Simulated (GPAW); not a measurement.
The Cu K edge of atom 2 in Cu2Se (Fm-3m), with 4 Se at 2.51 Å (tetrahedral, site symmetry -43m), was computed in 2 ways: excited-electron core hole (neutral cell) and no core hole. Program and functional: GPAW, LDA, Gaussian full width 1.55 eV up to 4 eV, rising linearly to 3.5 eV at 25 eV; cells of 3 and 18 atoms (the run without a hole in the smaller).

Each run is counted from its own lowest empty level or Fermi level and scaled to a mean of 1 over its first 20 eV.

| E (eV) | run 1 | run 2 |
| --- | --- | --- |
| -2.0 | 0.00 | 0.00 |
| -1.5 | 0.00 | 0.00 |
| -1.0 | 0.01 | 0.01 |
| -0.5 | 0.06 | 0.02 |
| 0.0 | 0.17 | 0.06 |
| 0.5 | 0.35 | 0.14 |
| 1.0 | 0.52 | 0.25 |
| 1.5 | 0.60 | 0.34 |
| 2.0 | 0.68 | 0.41 |
| 2.5 | 0.90 | 0.52 |
| 3.0 | 1.17 | 0.66 |
| 3.5 | 1.26 | 0.82 |
| 4.0 | 1.13 | 0.96 |
| 4.5 | 0.97 | 0.98 |
| 5.0 | 0.88 | 0.91 |
| 5.5 | 0.88 | 0.81 |
| 6.0 | 0.93 | 0.76 |
| 6.5 | 1.00 | 0.84 |
| 7.0 | 1.08 | 0.95 |
| 7.5 | 1.15 | 0.99 |
| 8.0 | 1.21 | 0.98 |
| 8.5 | 1.25 | 1.01 |
| 9.0 | 1.27 | 1.10 |
| 9.5 | 1.25 | 1.21 |
| 10.0 | 1.24 | 1.28 |
| 10.5 | 1.30 | 1.32 |
| 11.0 | 1.42 | 1.38 |
| 11.5 | 1.54 | 1.46 |
| 12.0 | 1.59 | 1.52 |
| 12.5 | 1.56 | 1.57 |
| 13.0 | 1.46 | 1.61 |
| 13.5 | 1.32 | 1.67 |
| 14.0 | 1.15 | 1.70 |
| 14.5 | 0.99 | 1.64 |
| 15.0 | 0.86 | 1.50 |
| 15.5 | 0.78 | 1.30 |
| 16.0 | 0.72 | 1.11 |
| 16.5 | 0.69 | 0.95 |
| 17.0 | 0.67 | 0.84 |
| 17.5 | 0.67 | 0.78 |
| 18.0 | 0.67 | 0.75 |
| 18.5 | 0.70 | 0.74 |
| 19.0 | 0.73 | 0.76 |
| 19.5 | 0.77 | 0.80 |
| 20.0 | 0.79 | 0.86 |
| 20.5 | 0.81 | 0.91 |
| 21.0 | 0.81 | 0.95 |
| 21.5 | 0.82 | 0.97 |
| 22.0 | 0.83 | 0.96 |
| 22.5 | 0.87 | 0.93 |
| 23.0 | 0.91 | 0.91 |
| 23.5 | 0.96 | 0.92 |
| 24.0 | 1.00 | 0.95 |
| 24.5 | 1.02 | 1.01 |
| 25.0 | 1.02 | 1.07 |
| 25.5 | 1.01 | 1.12 |
| 26.0 | 0.98 | 1.15 |
| 26.5 | 0.94 | 1.15 |
| 27.0 | 0.90 | 1.11 |
| 27.5 | 0.88 | 1.05 |
| 28.0 | 0.87 | 1.00 |
| 28.5 | 0.89 | 0.97 |
| 29.0 | 0.92 | 0.98 |
| 29.5 | 0.97 | 1.02 |
| 30.0 | 1.01 | 1.07 |
| 30.5 | 1.02 | 1.12 |
| 31.0 | 0.99 | 1.13 |
| 31.5 | 0.93 | 1.11 |

Which run is which?

Run 1: excited-electron core hole (neutral cell) (area from −2 to 6 eV 5.0, main maxima 3.4 eV (1.26), 9.0 eV (1.27), 12.0 eV (1.59) and 24.8 eV (1.03)). Run 2: no core hole (area from −2 to 6 eV 3.6, main maxima 4.4 eV (0.99), 14.0 eV (1.70), 21.6 eV (0.97) and 26.2 eV (1.15)). With each curve scaled to its own mean, the area from −2 to 6 eV with the hole is 5.0 against 3.6, and the centre of weight from −1 to 20 eV moves by -1.1 eV: the hole pulls the absorber's empty states down.

Run times and hardware (GPAW, LDA, Cu2Se, cutoff 430 eV), all on 4 MPI ranks of Arm Neoverse V1, shared host:

| run | atoms | k-mesh | spectrum's k-mesh | empty bands | core hole | wall time |
| --- | --- | --- | --- | --- | --- | --- |
| SCF | 3 | 7×7×7 | – | – | – | 8 s |
| core-level spectrum | 3 | 10×10×10 | 6×6×6 | 32 | – | 21 s |
| core-level spectrum | 18 | 3×3×3 | 3×3×3 | 177 | XCH | 4.5 min |

[Hosts, paths, dates, database ids (printed as entryN), source tags and the programs' standing remarks are cut or masked in the printed files.]

[Lists of maxima count a maximum above −3 eV only where it reaches 4 % of the highest in the window and stands out from its surroundings by 2 % of it (1.5 % where it reaches 55 %); shoulders and weaker maxima are passed over, and of the rest the first, up to two pre-edge ones and the few strongest are named.]
